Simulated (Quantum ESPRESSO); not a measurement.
# Calculated records

```json
{"subject": "NbC (Niobocarbide): zone-centre phonons", "lattice_ang": [[0.0, 2.2131, 2.2131], [2.2131, 0.0, 2.2131], [2.2131, 2.2131, 0.0]], "atoms": [["Nb", 0.0, 0.0, 0.0], ["C", 0.5, 0.5, 0.5]], "method": "DFT LDA, scalar-relativistic, plane waves, PseudoDojo norm-conserving pseudopotentials", "program": "Quantum ESPRESSO 7.5", "settings_of_one_run": "cutoff 74 Ry, 12×12×12 k-mesh, Marzari-Vanderbilt occupations, smearing width 0.02 Ry, response threshold 1.00e-18, q point (0, 0, 0)", "notes": "These are harmonic frequencies at zero temperature: anharmonic shifts and linewidths and thermal expansion are left out. In a metal the frequencies hang on the k mesh and the smearing, most of all near Kohn anomalies. The runs are without spin polarisation, although the cell has an odd electron count or an open d or f shell, so a magnetic state was not tested. The relaxation ran at 74 Ry, under the 82 Ry recommended for these files; the stress of so short a basis can leave the cell about one per cent too small.", "results": {"space_group_after_relaxation": "Fm-3m", "volume_per_atom": "10.8 Å³", "highest_optical_zone_centre_mode_no_lo_to_term": "555.4 cm⁻¹", "imaginary_optical_modes_at_the_zone_centre_no_q_mesh_in_this_session": "none"}}
```

Wall times in the study that this comes from, which may hold more runs than are used here (LDA, NbC, 2 atoms, cutoff 74 Ry), on shared hosts:

| program | run | k-mesh | hardware | runs | wall time |
| --- | --- | --- | --- | --- | --- |
| Quantum ESPRESSO's pw.x | SCF | 8×8×8 | 4 MPI ranks of Arm Neoverse V2 | 1 | 4 s |
| Quantum ESPRESSO's pw.x | cell relaxation | 12×12×12 | 4 MPI ranks of Arm Neoverse V2 | 2 | 36 to 43 s each |
| Quantum ESPRESSO's pw.x | SCF | 12×12×12 | 4 MPI ranks of Arm Neoverse V2 | 1 | 12 s |
| Quantum ESPRESSO's ph.x | phonons by linear response | 12×12×12 | 4 MPI ranks of Arm Neoverse V2 | 1 | 99 s |
| Quantum ESPRESSO's dynmat.x | zone-centre modes, IR and Raman | 12×12×12 | 1 thread of Arm Neoverse V2 | 1 | 0.47 s |

Each time is that of one step. Some steps read the files of earlier runs, which need not all be listed here.

[Host names and launcher messages were left out of these logs when they were recorded.]

[Logs are printed without paths, hosts, clocks, repeated set-up lines and the standing remarks that a program may print on its own settings, such as how far it seeks lower states.]

[Hosts, paths, dates, database ids (printed as entryN), source tags and the programs' standing remarks are cut or masked in the printed files.]
